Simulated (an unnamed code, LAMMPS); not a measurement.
## Gaps and forces of amorphous Al2O3 (155 atoms) up the ladder of functionals

Aim: see how levels and forces of amorphous Al2O3 (155 atoms) change from semilocal to hybrid functionals, and at what cost.

Main program and level: unnamed code; Kohn-Sham DFT, PBE, PAW (set soft_2), plane waves.

**Experiments to compare with.** The mean number of oxygen atoms around aluminium in anodized alumina glass was determined from the peak areas of a solid-state aluminium NMR spectrum (“Structure of alumina glass”, 2022, PMC8752723): number of O about Al 4.73.

**1. The structure**

The cell holds 155 atoms: 62 Al and 93 O. Cell: a = 12.482 Å, b = 12.482 Å, c = 12.482 Å, α = 90.0°, β = 90.0°, γ = 90.0°. 155 atoms (62 Al, 93 O) placed at random at 2.7 g/cm³, melted at 5000 K for 10 ps at fixed volume with the Morse and Coulomb pair potential with partial charges (Pedone, Malavasi, Menziani, Cormack and Segre, J. Phys. Chem. B 110, 11780 (2006)). Quenched from 5000 K to 300 K at 20 K/ps and fixed volume, held 5 ps, then minimised at fixed cell.

Limits known from the start: The quench rate of 20 K/ps is many orders above laboratory rates, so the cell is likely richer in defects and strain than a real sample. The starting topology of bonds comes from the classical model, and needn't be the one that DFT or experiment would give. Only the Γ point is sampled, in a cell whose shortest periodic width is 12 Å.

**2. The classical run that made the cell**

A classical potential makes the cell.

This step: classical MD, Morse and Coulomb pair potential with partial charges (Pedone, Malavasi, Menziani, Cormack and Segre, J. Phys. Chem. B 110, 11780 (2006)) (LAMMPS 22 Jul 2025 - Update 4).

Contents of in.lmp:

```
# melt-quench of Al62O93
units metal
atom_style charge
boundary p p p
region box block 0 12.4819 0 12.4819 0 12.4819
create_box 2 box
mass 1 26.9815   # Al
mass 2 15.9990   # O
create_atoms 1 random 62 207889 NULL overlap 1.5 maxtry 2000
create_atoms 2 random 93 207896 NULL overlap 1.5 maxtry 2000
pair_style hybrid/overlay pedone 5.5 coul/long 8.0
pair_coeff * * coul/long
pair_coeff 1 2 pedone 0.361581 1.900442 2.164818 0.9   # Al-O
pair_coeff 2 2 pedone 0.042395 1.379316 3.618701 22   # O-O
set type 1 charge 1.8
set type 2 charge -1.2
kspace_style pppm 1.0e-4
neigh_modify delay 0 every 1 check yes
thermo_style custom step time temp pe press density
thermo_modify norm yes
timestep 0.002
thermo 100
min_style cg
minimize 1e-4 1e-4 200 2000
reset_timestep 0
velocity all create 5000 207890 mom yes dist gaussian
fix lim all nve/limit 0.05
fix lan all langevin 5000 5000 0.2 207891 zero yes
thermo 500
run 1000 post no
unfix lim
unfix lan
thermo 833
fix md all nvt temp 5000 5000 0.2
run 5000 post no
unfix md
thermo 11750
fix md all nvt temp 5000 300 0.2
run 117500 post no
unfix md
thermo 1250
fix md all nvt temp 300 300 0.2
run 2500 post no
unfix md
thermo 100
min_style cg
minimize 0 1e-3 2000 20000
write_dump all custom glass.dump id type xs ys zs modify sort id
```

Launch:

```
> lmp -in in.lmp -log none -nocite
```

Numbers of over 12 decimals in the logs are rounded to 6 here.

Output:

```text
LAMMPS (22 Jul 2025 - Update 4)
Created orthogonal box = (0 0 0) to (12.4819 12.4819 12.4819)
Created 62 atoms
Created 93 atoms
PPPM initialization ...
  G vector (1/distance) = 0.39031364
  grid = 15 15 15
  estimated relative force accuracy = 3.5467895e-05
   Step          Time           Temp          PotEng         Press         Density
         0   0              0             -3.9839545      497418.51      2.6989726
        67   0.134          0             -13.355815     -65157.084      2.6989726
67 steps with 155 atoms
Minimization stats:
  Stopping criterion = energy tolerance
  Energy initial, next-to-last, final =
     -3.98395449576501   -13.354527291557  -13.3558150991194
  Force two-norm initial, final = 318.86656 2.8967049
  Iterations, force evaluations = 67 79
   Step          Time           Temp          PotEng         Press         Density
         0   0              5000          -13.355815     -10489.187      2.6989726
       500   1              1962.1709     -13.07837      -53004.388      2.6989726
      1000   2              2162.4655     -13.100392     -45532.183      2.6989726
1000 steps with 155 atoms
   Step          Time           Temp          PotEng         Press         Density
[... 2 lines left out ...]
      2499   4.998          4843.9341     -12.643951      17415.293      2.6989726
      3332   6.664          5010.4333     -12.634935     -15400.901      2.6989726
      4165   8.33           5000.8238     -12.638623      1297.4875      2.6989726
      4998   9.996          5199.0683     -12.746249     -17470.582      2.6989726
      5831   11.662         4509.3312     -12.572319     -15366.369      2.6989726
[... 1 line left out ...]
5000 steps with 155 atoms
   Step          Time           Temp          PotEng         Press         Density
[... 12 lines left out ...]
117500 steps with 155 atoms
   Step          Time           Temp          PotEng         Press         Density
[... 2 lines left out ...]
    125000   250            341.01043     -13.457415     -91267.358      2.6989726
    126000   252            310.14023     -13.45707      -84271.368      2.6989726
2500 steps with 155 atoms
   Step          Time           Temp          PotEng         Press         Density
    126000   252            310.14023     -13.45707      -84271.368      2.6989726
    126016   252.032        310.14023     -13.496602     -92787.849      2.6989726
16 steps with 155 atoms
Minimization stats:
  Stopping criterion = linesearch alpha is zero
  Energy initial, next-to-last, final =
     -13.4570700259411  -13.4966020142659  -13.4966020142659
  Force two-norm initial, final = 14.341134 0.23244586
  Iterations, force evaluations = 16 61
```

**3. Plane-wave single point**

The first run fixes the reference, at a cutoff of 420 eV.

Contents of input.yaml:

```yaml
crystal:
  lattice:
    - [12.4819, 0.0, 0.0]
    - [0.0, 12.4819, 0.0]
    - [0.0, 0.0, 12.4819]
  atoms:
    - { symbol: Al, position: [0.30669, 0.67141, 0.01968] }
    - { symbol: Al, position: [0.86345, 0.92857, 0.45912] }
    - { symbol: Al, position: [0.18981, 0.59319, 0.81292] }
    - { symbol: Al, position: [0.43655, 0.87144, 0.52953] }
    - { symbol: Al, position: [0.02913, 0.76076, 0.6926] }
    - { symbol: Al, position: [0.56347, 0.35111, 0.94566] }
    - { symbol: Al, position: [0.94434, 0.85261, 0.90468] }
    - { symbol: Al, position: [0.05765, 0.57047, 0.47701] }
    - { symbol: Al, position: [0.26615, 0.26121, 0.42547] }
    - { symbol: Al, position: [0.82457, 0.21731, 0.2295] }
    - { symbol: Al, position: [0.42873, 0.92094, 0.26886] }
    - { symbol: Al, position: [0.62018, 0.69063, 0.55753] }
    - { symbol: Al, position: [0.19181, 0.05155, 0.17968] }
    - { symbol: Al, position: [0.20817, 0.21895, 0.97682] }
    - { symbol: Al, position: [0.45393, 0.44377, 0.50152] }
    - { symbol: Al, position: [0.07127, 0.30999, 0.56341] }
    - { symbol: Al, position: [0.32226, 0.01003, 0.96869] }
    - { symbol: Al, position: [0.94127, 0.01663, 0.16559] }
    - { symbol: Al, position: [0.19588, 0.86483, 0.53006] }
    - { symbol: Al, position: [0.79574, 0.88213, 0.72369] }
    - { symbol: Al, position: [0.60588, 0.53106, 0.34182] }
    - { symbol: Al, position: [0.59249, 0.73239, 0.77927] }
    - { symbol: Al, position: [0.63615, 0.30761, 0.35177] }
    - { symbol: Al, position: [0.40143, 0.6582, 0.24762] }
    - { symbol: Al, position: [0.73916, 0.9342, 0.03046] }
    - { symbol: Al, position: [0.27901, 0.02286, 0.39339] }
    - { symbol: Al, position: [0.04146, 0.16798, 0.76704] }
    - { symbol: Al, position: [0.46888, 0.20494, 0.47614] }
    - { symbol: Al, position: [0.08983, 0.42347, 0.28892] }
    - { symbol: Al, position: [0.23227, 0.11591, 0.61948] }
    - { symbol: Al, position: [0.41203, 0.17814, 0.81723] }
    - { symbol: Al, position: [0.85859, 0.47745, 0.37262] }
    [... 117 atom lines left out ...]
    - { symbol: O, position: [0.81712, 0.40729, 0.49408] }
    - { symbol: O, position: [0.6978, 0.38048, 0.91464] }
    - { symbol: O, position: [0.59952, 0.36525, 0.23433] }
    - { symbol: O, position: [0.08033, 0.5064, 0.80143] }
    - { symbol: O, position: [0.73971, 0.59828, 0.57925] }
    - { symbol: O, position: [0.32926, 0.15366, 0.93351] }
kpoints:
  mp_grid: { grid: [1, 1, 1] }
hamiltonian:
  xc: pbe
scf:
  occupations: { method: fixed }
output:
  forces: true
  stress: true
  populations: true
  dos:
    method: { smearing: { sigma: 0.08 } }
    de: 0.1
    projected: { site_lists: { Al: [Al], O: [O] } }
  eigenvalues: true
  write_density: true
  write_potential: true
  volumetric_format: npy
```

Launch:

```
> dft run input.yaml --threads 4 --pin off --max-ram 8192MiB --backend cpu --events-out ev --progress --plain --runs-dir out
```

Output:

```text
Engine: dft, aarch64-unknown-linux-gnu
Pseudopotentials: kind: paw
Pseudopotential: Al, paw, valence charge 3, recommended cutoff 420 eV (normal), Al.paw
Pseudopotential: O, paw, valence charge 6, recommended cutoff 420 eV (normal), O.paw
[... 5 lines on functional and potentials left out ...]
Crystal: 155 atoms, lattice volume = 1944.653 Å³
Basis set: ecut = 420 eV, 38089 PW (Γ), exchange–correlation on 180×180×180 points (8 copies of the dense FFT grid, shifted against one another)
Bands: 527, of which v1, the nominal top of the filled ones, is band 372 counted from 1 (371 counted from 0)
Symmetry: 1 space group operations
Space group: P1 (ITA 1), of the structure as read, at distance tolerance 1.2e-4 Å
k-points: 1
[... 5 lines on functional and potentials left out ...]
Initial density: superposition of atomic densities (neutral atoms: chi_scale 0, normalization atom), corrected by the library's trained network
Initial wavefunctions: pseudopotential atomic-orbital guess
Functional: x = pbe(κ = 0.804, μ = 0.219515), c = pbe(β = 0.066725)
SCF iter   1: F=—  HF=-86304.303372 eV  |F-HF|=—  |Δ(HF+E_count)|=         —  Δρ=2.37e-3  dr2=2.45e-1  ethr=1.77e-3  ⟨swp⟩=5.0  Hψ=1905  notcnv=0  defer=151
preconditioner: auto → Resta (q_TF=auto, 2.325 Å⁻¹)  ε∞=3.3  [insulator: Δε(μ)=3.079 eV  Ē_g=15.261 eV  n_scr=436 (ndim 8)  ℏωp=23.0 eV  f_vac=0.088  ε∞_Penn≈3.3]
SCF iter   2: F=—  HF=-86304.265808 eV  |F-HF|=—  |Δ(HF+E_count)|=   3.76e-2  Δρ=1.34e-3  dr2=6.26e-2  ethr=3.29e-5  ⟨swp⟩=2.0  Hψ=891  notcnv=0  defer=153
SCF iter   3: F=—  HF=-86304.260411 eV  |F-HF|=—  |Δ(HF+E_count)|=   5.40e-3  Δρ=6.57e-4  dr2=1.78e-2  ethr=8.41e-6  ⟨swp⟩=3.0  Hψ=669  notcnv=0  defer=153
SCF iter   4: F=—  HF=-86304.256742 eV  |F-HF|=—  |Δ(HF+E_count)|=   3.67e-3  Δρ=2.24e-4  dr2=1.17e-3  ethr=2.40e-6  ⟨swp⟩=3.0  Hψ=664  notcnv=0  defer=153
SCF iter   5: F=—  HF=-86304.256783 eV  |F-HF|=—  |Δ(HF+E_count)|=   4.15e-5  Δρ=1.62e-4  dr2=4.13e-4  ethr=1.58e-7  ⟨swp⟩=2.0  Hψ=700  notcnv=0  defer=153
SCF iter   6: F=—  HF=-86304.256749 eV  |F-HF|=—  |Δ(HF+E_count)|=   3.39e-5  Δρ=3.42e-5  dr2=2.74e-5  ethr=5.56e-8  ⟨swp⟩=2.0  Hψ=700  notcnv=0  defer=151
SCF iter   7: F=—  HF=-86304.260476 eV  |F-HF|=—  |Δ(HF+E_count)|=   3.73e-3  Δρ=1.47e-5  dr2=4.22e-6  ethr=3.68e-9  ⟨swp⟩=2.0  Hψ=899  notcnv=0  defer=148
SCF iter   8: F=—  HF=-86304.260479 eV  |F-HF|=—  |Δ(HF+E_count)|=   2.22e-6  Δρ=1.06e-5  dr2=1.81e-6  ethr=5.67e-10  ⟨swp⟩=2.0  Hψ=751  notcnv=0  defer=148
SCF iter   9: F=-86304.260478 eV  HF=-86304.260478 eV  |F-HF|=3.85e-8  |Δ(HF+E_count)|=   9.64e-8  Δρ=1.93e-6  dr2=7.24e-8  ethr=1.34e-11  ⟨swp⟩=23.0  Hψ=5174  notcnv=0
SCF 1 converged in 9 iterations: F = -86304.260478 eV  dr2 = 7.24e-8
  greatest PAW one-centre occupation: 0.863 electrons in one spin orbital (limit 2), on the O atom at site 130 (counted from 0), in its partial waves of l = 0
SCF converged after 9 iterations
Free energy (F): -86304.260478 eV
Harris-Foulkes:  -86304.260478 eV  (|F-HF|=3.85e-8)
Internal energy: -86304.260478 eV  (E = F + TS)
E sigma→0 (E₀):  -86304.260478 eV
Fermi energy:    4.220099 eV
--- Per-component energies (eV) ---
  E_band       = -2226.123043
  E_kinetic    = 18115.596889
  E_local      = -46136.427811  (includes V_loc(G=0)·N_el)
  E_nonlocal   = 5071.996526
  E_hartree    = 17508.873763
  E_xc         = -9416.468720
  E_vxc        = -10667.234714  (∫ρ·V_xc dr)
  E_paw        = -43750.364199  (= ΣΔE_a)
  E_vpaw       = -3628.030031  (= ΣTr[D̂ρ^β])
  E_aug_tail   = 0.234767  (compensation charges beyond the density's cutoff)
  E_ewald      = -27697.701693
  E_smearing   = -0.000000  (= −TS)
  E_closure    = -0.000000  (closes the sum)
  Σ components = -86304.260478   (vs F -86304.260478, Δ=0.00e0)
--- Forces (eV/Å), atoms counted from 1 ---
  atom   1  Al     0.23097926     0.32364601    -0.42685580
  atom   2  Al     0.08792236    -0.01498043    -0.24024368
  atom   3  Al     0.19993855    -0.01350559     0.07490205
  atom   4  Al     0.12869728    -0.23748758    -0.10452992
  atom   5  Al     0.04955354     0.24564694     0.14291637
  atom   6  Al     0.24752284     0.03321230    -0.00966464
  atom   7  Al     0.06763083     0.02481844     0.82833830
  atom   8  Al    -0.15647796    -0.42614247    -0.39096023
  atom   9  Al     0.60652941     0.01542353     0.06652569
  atom  10  Al    -0.08789268     0.05125622    -0.31849800
  atom  11  Al    -0.20971848    -0.04982854    -0.04307331
  atom  12  Al     0.17278808    -0.17394482    -0.31654396
  atom  13  Al    -0.47691020     0.75342403     0.11493672
  atom  14  Al    -0.06995451    -0.16151107     0.62770720
[...]
atom 154  O     -0.31963554     0.47361742     0.27818854
  atom 155  O      0.50873054     0.07879928     0.20186384
  max |Σ_I F_I| component: 1.33e-4 eV/Å
--- Stress (GPa, compression-positive) ---
        0.750655       0.546835      -0.650969
        0.546834       2.104038      -0.050515
       -0.650961      -0.050497       1.942114
  P = ⅓ Tr σ = 1.5989 GPa (15.989 kbar)
--- Band table (eV) ---
  k-point 0: bands = ["-15.6807", "-15.5858", "-15.2084", "-15.1241", [... 511 levels ...], "14.3852", "14.3893", "14.4059", "14.4513", "14.4743", "14.5021", "14.5111", "14.5525", "14.5637", "14.6121", "14.6540", "14.6669"]
--- Löwdin populations: 155 sites ---
  site symbol       q [e]
     0     Al      1.6162
     1     Al      1.6572
     2     Al      1.6104
[...]
154      O      6.8439
  spilling = 0.008492 (of n_electrons = 744.000000)
```

Elapsed: 46 s, on 4 threads of Arm Neoverse V2, shared host; peak memory 2.8 GiB; 2.9 min of CPU time.

Numbers from this run:

| Item | Value |
| --- | --- |
| free energy | -86304.2605 eV |
| free energy per atom | -556.8017 eV/atom |
| SCF cycles | 9 |
| pressure | 1.599 GPa |
| r.m.s. force component | 0.3785 eV/Å |
| longest force | 1.369 eV/Å |
| Fermi energy | 4.22 eV |
| gap (highest filled to lowest empty level) | 2.898 eV |
| spilling of the projection | 0.008492 |

The r.m.s. force component of 0.38 eV/Å and the pressure of 1.6 GPa set the scale for the differences below.

(Continued in part 2 of 3.)

[Logs are printed without paths, hosts, clocks, repeated set-up lines and the standing remarks that a program may print on its own settings, such as how far it seeks lower states.]

[Hosts, paths, dates, database ids (printed as entryN), source tags and the programs' standing remarks are cut or masked in the printed files.]
